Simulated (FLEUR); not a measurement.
```cif
data_mnga4
_symmetry_space_group_name_H-M 'Im-3m'
_symmetry_Int_Tables_number 229
_cell_length_a 5.5437
_cell_length_b 5.5437
_cell_length_c 5.5437
_cell_angle_alpha 90.000
_cell_angle_beta 90.000
_cell_angle_gamma 90.000
_cell_volume 170.38
loop_
_atom_site_label
_atom_site_type_symbol
_atom_site_symmetry_multiplicity
_atom_site_Wyckoff_symbol
_atom_site_fract_x
_atom_site_fract_y
_atom_site_fract_z
_atom_site_occupancy
Mn1 Mn 2 a 0.00000 0.00000 0.00000 1
Ga1 Ga 8 c 0.25000 0.25000 0.75000 1
_calc_subject 'MnGa4: parallel and opposed starts'
_calc_method 'PBE; all-electron FLAPW, Dirac cores, scalar-relativistic bands'
_calc_program 'FLEUR MaX-R8.1'
_calc_settings_of_one_run 'kmax 3.71 1/bohr, gmax 11.1 1/bohr, muffin tin radii Mn: 2.21, Ga: 2.21 bohr, lmax Mn: [8, 6], Ga: [8, 6], hist occupations, smearing width 0.05 eV, mixer Anderson, mixing 0.05, max iterations 90, stop 2.00e-5 me/bohr³, collinear spin, 4×8×8 k-mesh, mesh matched on, starting moments 3.5 -3.5 0 0 0 0 0 0 0 0 μB'
_calc_cost '4 runs, 25 min in all on 4 MPI ranks of AMD EPYC 9R14 (Zen 4), shared host (the runs of this entry)'
_calc_notes 'This is the lowest of 4 finished starts, no proof of the ground state.'
_calc_lowest_state_found 'antiferromagnetic (initial antiferro q=(1/2,1/2,1/2) +-)'
_calc_largest_site_spin_moment '1.15 μB'
_calc_next_finished_state 'ferromagnetic, 41.2 meV a seeded atom higher'
_calc_energy_gained_by_spin_polarisation '76.2 meV a seeded atom'
```

[Logs and program files are shortened in this print: banners, set-up blocks, solver, clock and traceback lines can be left out without a mark of their own.]

[Logs are printed without paths, hosts, clocks, repeated set-up lines and the standing remarks that a program may print on its own settings, such as how far it seeks lower states.]

[Hosts, paths, dates, database ids (printed as entryN), source tags and the programs' standing remarks are cut or masked in the printed files.]

[Where a cell is said to come from a database of computed structures, the database is the Materials Project.]
